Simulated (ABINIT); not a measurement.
# SnSe2 (P-3m1): G0W0 in ABINIT against the wavefunction cutoff in GW

Wanted: the cheapest wavefunction cutoff in GW that holds the gap of SnSe2 (P-3m1).

Program: ABINIT 10.8.3. Level of theory: PBE and many-body steps on it, plane waves. Results are calculated unless marked as measured.

Most raw output is cut from this account.

### 1. The starting structure

Symmetry: P-3m1, No. 164, trigonal system. Conventional cell: a = 3.811 Å, b = 3.811 Å, c = 6.136 Å, α = 90.00°, β = 90.00°, γ = 120.00°. Nearest to Sn lie 6 Se at 2.68 Å. Nearest to Se lie 3 Sn at 2.68 Å. Farther neighbours and most contacts between anions are not listed.

The cell and positions come from the Crystallography Open Database and are kept as given unless a step says otherwise.

### 2. Screening, 3×3×2 mesh, 112 bands, screening to 130.6 eV

This step: ABINIT 10.8.3; RPA screening on PBE, plane waves, norm-conserving pseudopotentials.

The RPA dielectric matrix is built and inverted for each q.

Input file run.abi:

```
acell 3*1.0 Angstrom
rprim 
  3.810999999987 0.000000000003 0.000000000000
  -1.905499999996 3.300422813810 0.000000000000
  0.000000000000 0.000000000000 6.136000000000
ntypat 2
znucl 50 34
natom 3
typat 1 2 2
xred 
  0.000000000000 0.000000000000 0.000000000000
  0.333333333333 0.666666666667 0.249000000000
  0.666666666667 0.333333333333 0.751000000000
pp_dirpath "pseudos"
pseudos "Sn.upf, Se.upf"
ecut 39
ngkpt 3 3 2
nshiftk 1
shiftk 0 0 0
kptopt 1
chksymbreak 0
istwfk *1
occopt 1
irdwfk 1
optdriver 3
nband 112
ecuteps 4.8
inclvkb 2
awtr 1
symchi 1
ecutwfn 11.7
indata_prefix "in"
outdata_prefix "out"
tmpdata_prefix "tmp"
```

Started as:

```
OMP_NUM_THREADS=1 mpirun -n 8 abinit run.abi > log
```

Run time: 12 s. Hardware: 8 MPI ranks of Arm Neoverse N1, shared host; peak memory 0.66 GiB; 99 s of CPU time.

This step gave:

| Property | Result |
| --- | --- |
| ε∞ with local fields, on this mesh, along the program's q direction | 20.26 |
| the same without local fields | 23.12 |
| plasma frequency | 27.50 eV |
| plane waves in the screening matrix | 263 |

Local fields lower ε∞ by 12 %. On a Γ-centred mesh this coarse the value itself is usually too large, while a short band sum pulls it down.

### 3. 11.7 Ha

This step: G0W0 on PBE, plane waves, norm-conserving pseudopotentials.

run.abi, as its differences from that of step 2:

```diff
@@ -24,8 +24,15 @@
 irdwfk 1
-optdriver 3
+optdriver 4
 nband 112
+gwcalctyp 0
+ecutsigx 11.7
+symsigma 1
+nkptgw 1
+kptgw 
+  0.0000000000 0.0000000000 0.0000000000
+bdgw 
+  21 25
 ecuteps 4.8
-inclvkb 2
-awtr 1
-symchi 1
+irdscr 1
+ppmodel 1
 ecutwfn 11.7
```

Wall time 5.7 s (8 MPI ranks); peak memory 0.5 GiB; 45 s of CPU time.

Numbers from this step:

| Quantity | Value |
| --- | --- |
| G0W0 gap on the points computed | 1.828 eV |
| starting gap on the mesh | 1.063 eV |
| k of the valence top | 0, 0, 0 |
| k of the conduction bottom | 0, 0, 0 |
| Z at the valence top | 0.787 |
| Z at the conduction bottom | 0.805 |
| least direct G0W0 gap on the computed points | 1.828 eV |

### 4. Screening, 3×3×2 mesh, 112 bands, screening to 130.6 eV

This step: RPA screening on PBE, plane waves, norm-conserving pseudopotentials.

run.abi, as its differences from that of step 3:

```diff
@@ -24,16 +24,9 @@
 irdwfk 1
-optdriver 4
+optdriver 3
 nband 112
-gwcalctyp 0
-ecutsigx 11.7
-symsigma 1
-nkptgw 1
-kptgw 
-  0.0000000000 0.0000000000 0.0000000000
-bdgw 
-  21 25
 ecuteps 4.8
-irdscr 1
-ppmodel 1
-ecutwfn 11.7
+inclvkb 2
+awtr 1
+symchi 1
+ecutwfn 19.5
 indata_prefix "in"
```

Elapsed: 17 s, on 8 MPI ranks; peak memory 0.94 GiB.

Numbers from this step:

| Property | Result |
| --- | --- |
| ε∞ with local fields, on this mesh, along the program's q direction | 20.38 |
| the same without local fields | 23.28 |
| plasma frequency | 28.57 eV |
| plane waves in the screening matrix | 263 |

### 5. 19.5 Ha

The self-energy is evaluated for the states that the input lists, and the levels follow from it, in one-shot runs by the linearised quasiparticle equation.

This step: G0W0 on PBE, plane waves, norm-conserving pseudopotentials.

run.abi, as its differences from that of step 4:

```diff
@@ -24,8 +24,15 @@
 irdwfk 1
-optdriver 3
+optdriver 4
 nband 112
+gwcalctyp 0
+ecutsigx 19.5
+symsigma 1
+nkptgw 1
+kptgw 
+  0.0000000000 0.0000000000 0.0000000000
+bdgw 
+  21 25
 ecuteps 4.8
-inclvkb 2
-awtr 1
-symchi 1
+irdscr 1
+ppmodel 1
 ecutwfn 19.5
```

It took 6 s on 8 MPI ranks; peak memory 0.56 GiB.

This step gave:

| Item | Value |
| --- | --- |
| G0W0 gap on the points computed | 1.881 eV |
| starting gap on the mesh | 1.063 eV |
| k of the valence top | 0, 0, 0 |
| k of the conduction bottom | 0, 0, 0 |
| Z at the valence top | 0.787 |
| Z at the conduction bottom | 0.804 |
| least direct G0W0 gap on the computed points | 1.881 eV |

The gap on the mesh goes from 1.06 eV to 1.88 eV, a correction of +0.82 eV.

### 6. Screening, 3×3×2 mesh, 112 bands, screening to 130.6 eV

This step: RPA screening on PBE, plane waves, norm-conserving pseudopotentials.

run.abi, as its differences from that of step 5:

```diff
@@ -24,16 +24,9 @@
 irdwfk 1
-optdriver 4
+optdriver 3
 nband 112
-gwcalctyp 0
-ecutsigx 19.5
-symsigma 1
-nkptgw 1
-kptgw 
-  0.0000000000 0.0000000000 0.0000000000
-bdgw 
-  21 25
 ecuteps 4.8
-irdscr 1
-ppmodel 1
-ecutwfn 19.5
+inclvkb 2
+awtr 1
+symchi 1
+ecutwfn 29.2
 indata_prefix "in"
```

The job ended after 24 s (8 MPI ranks; peak memory 1.3 GiB).

This step gave:

* ε∞ with local fields, on this mesh, along the program's q direction: 20.18
* the same without local fields: 23.03
* plasma frequency: 28.67 eV
* plane waves in the screening matrix: 263

### 7. 29.2 Ha

This step: G0W0 on PBE, plane waves, norm-conserving pseudopotentials.

run.abi, as its differences from that of step 6:

```diff
@@ -24,8 +24,15 @@
 irdwfk 1
-optdriver 3
+optdriver 4
 nband 112
+gwcalctyp 0
+ecutsigx 29.2
+symsigma 1
+nkptgw 1
+kptgw 
+  0.0000000000 0.0000000000 0.0000000000
+bdgw 
+  21 25
 ecuteps 4.8
-inclvkb 2
-awtr 1
-symchi 1
+irdscr 1
+ppmodel 1
 ecutwfn 29.2
```

Elapsed: 6.2 s, on 8 MPI ranks; peak memory 1 GiB.

Numbers from this step:

- G0W0 gap on the points computed: 1.885 eV
- starting gap on the mesh: 1.063 eV
- k of the valence top: 0, 0, 0
- k of the conduction bottom: 0, 0, 0
- least direct G0W0 gap on the computed points: 1.885 eV

Against the run before, the gap moves by +0.004 eV.

### 8. Screening, 3×3×2 mesh, 112 bands, screening to 130.6 eV

This step: RPA screening on PBE, plane waves, norm-conserving pseudopotentials.

run.abi, as its differences from that of step 7:

```diff
@@ -24,16 +24,8 @@
 irdwfk 1
-optdriver 4
+optdriver 3
 nband 112
-gwcalctyp 0
-ecutsigx 29.2
-symsigma 1
-nkptgw 1
-kptgw 
-  0.0000000000 0.0000000000 0.0000000000
-bdgw 
-  21 25
 ecuteps 4.8
-irdscr 1
-ppmodel 1
-ecutwfn 29.2
+inclvkb 2
+awtr 1
+symchi 1
 indata_prefix "in"
```

Run time: 29 s. Hardware: 8 MPI ranks; peak memory 1.5 GiB; 3.9 min of CPU time.

This step gave:

- ε∞ with local fields, on this mesh, along the program's q direction: 20.16
- the same without local fields: 23.01
- plasma frequency: 28.67 eV
- plane waves in the screening matrix: 263

### 9. 39 Ha

This step: G0W0 on PBE, plane waves, norm-conserving pseudopotentials.

run.abi, as its differences from that of step 8:

```diff
@@ -24,8 +24,15 @@
 irdwfk 1
-optdriver 3
+optdriver 4
 nband 112
+gwcalctyp 0
+ecutsigx 39
+symsigma 1
+nkptgw 1
+kptgw 
+  0.0000000000 0.0000000000 0.0000000000
+bdgw 
+  21 25
 ecuteps 4.8
-inclvkb 2
-awtr 1
-symchi 1
+irdscr 1
+ppmodel 1
 indata_prefix "in"
```

The job ended after 7 s (8 MPI ranks; peak memory 1.3 GiB).

Numbers from this step:

```yaml
g0w0_gap_on_the_points_computed: 1.885 eV
starting_gap_on_the_mesh: 1.063 eV
k_of_the_valence_top: 0, 0, 0
k_of_the_conduction_bottom: 0, 0, 0
least_direct_g0w0_gap_on_the_computed_points: 1.885 eV
```

Against the run before, the gap moves by +0.000 eV.

### 10. The runs together

Times are wall times on 8 MPI ranks of Arm Neoverse N1, shared host, good to a factor of about two. A run's time includes the screening step that it read.

```
    run   mesh  bands  screening cutoff (eV)  DFT gap (eV)  gap on the mesh (eV)  direct (eV)  ε∞ used  time
11.7 Ha  3×3×2    112                  130.6         1.063                 1.828        1.828    20.26  18 s
19.5 Ha  3×3×2    112                  130.6         1.063                 1.881        1.881    20.38  23 s
29.2 Ha  3×3×2    112                  130.6         1.063                 1.885        1.885    20.18  30 s
  39 Ha  3×3×2    112                  130.6         1.063                 1.885        1.885    20.16  36 s
```

### 11. Outcome

| Item | Value |
| --- | --- |
| 11.7 Ha | 1.828 eV |
| 19.5 Ha | 1.881 eV |
| 29.2 Ha | 1.885 eV |
| 39 Ha | 1.885 eV |
| known limits | not at the basis limit; exchange with frozen shells missing; no spin-orbit coupling; coarse k mesh |

What this shows: The setting moved: wavefunction cutoff in GW. From 11.7 Ha to 39 Ha the gap moves by +0.06 eV. It holds to 0.03 eV from 19.5 Ha on. Bands and screening cutoff are coupled, so a series along one setting does not show full convergence. The exchange cutoff follows the wavefunction cutoff here. Bands and cutoff are finite, so the gap is not at the basis limit. The miss can reach some tenths of an eV and take either sign; the mesh is an error of its own. In the G0W0 runs levels were corrected at 1 k point alone, so a gap called «on the mesh» is the least over those, and an edge elsewhere would be missed. The 3×3×2 mesh is coarse for this cell, which bears on the long-range parts of exchange and screening. The norm-conserving file of at least one element keeps a d shell over frozen s and p shells of the same row. Exchange with those shells is missing from the self-energy, an error of 0.3 to 0.9 eV in cases checked, whose sign depends on which edge lies on those atoms. The many-body steps are scalar-relativistic: spin-orbit coupling is not in them.

[Paths, hosts, dates, memory and timing lines, banners, echoed tables and standing remarks are left out of the program output.]

[Logs are printed without paths, hosts, clocks, repeated set-up lines and the standing remarks that a program may print on its own settings, such as how far it seeks lower states.]

[Runs of the session that timed out or met a known fault of the program may be left out.]

[Hosts, paths, dates, database ids (printed as entryN), source tags and the programs' standing remarks are cut or masked in the printed files.]

[G0W0 gaps are taken among the corrected bands and points alone; a level outside them can change the order at an edge.]

[Where the unnamed code stands beside ABINIT at settings called matched, ABINIT's density can come from a denser mesh and the files from another edition; pairs whose starting gaps differed by over 0.03 eV were left out, so agreement reads better than it is.]
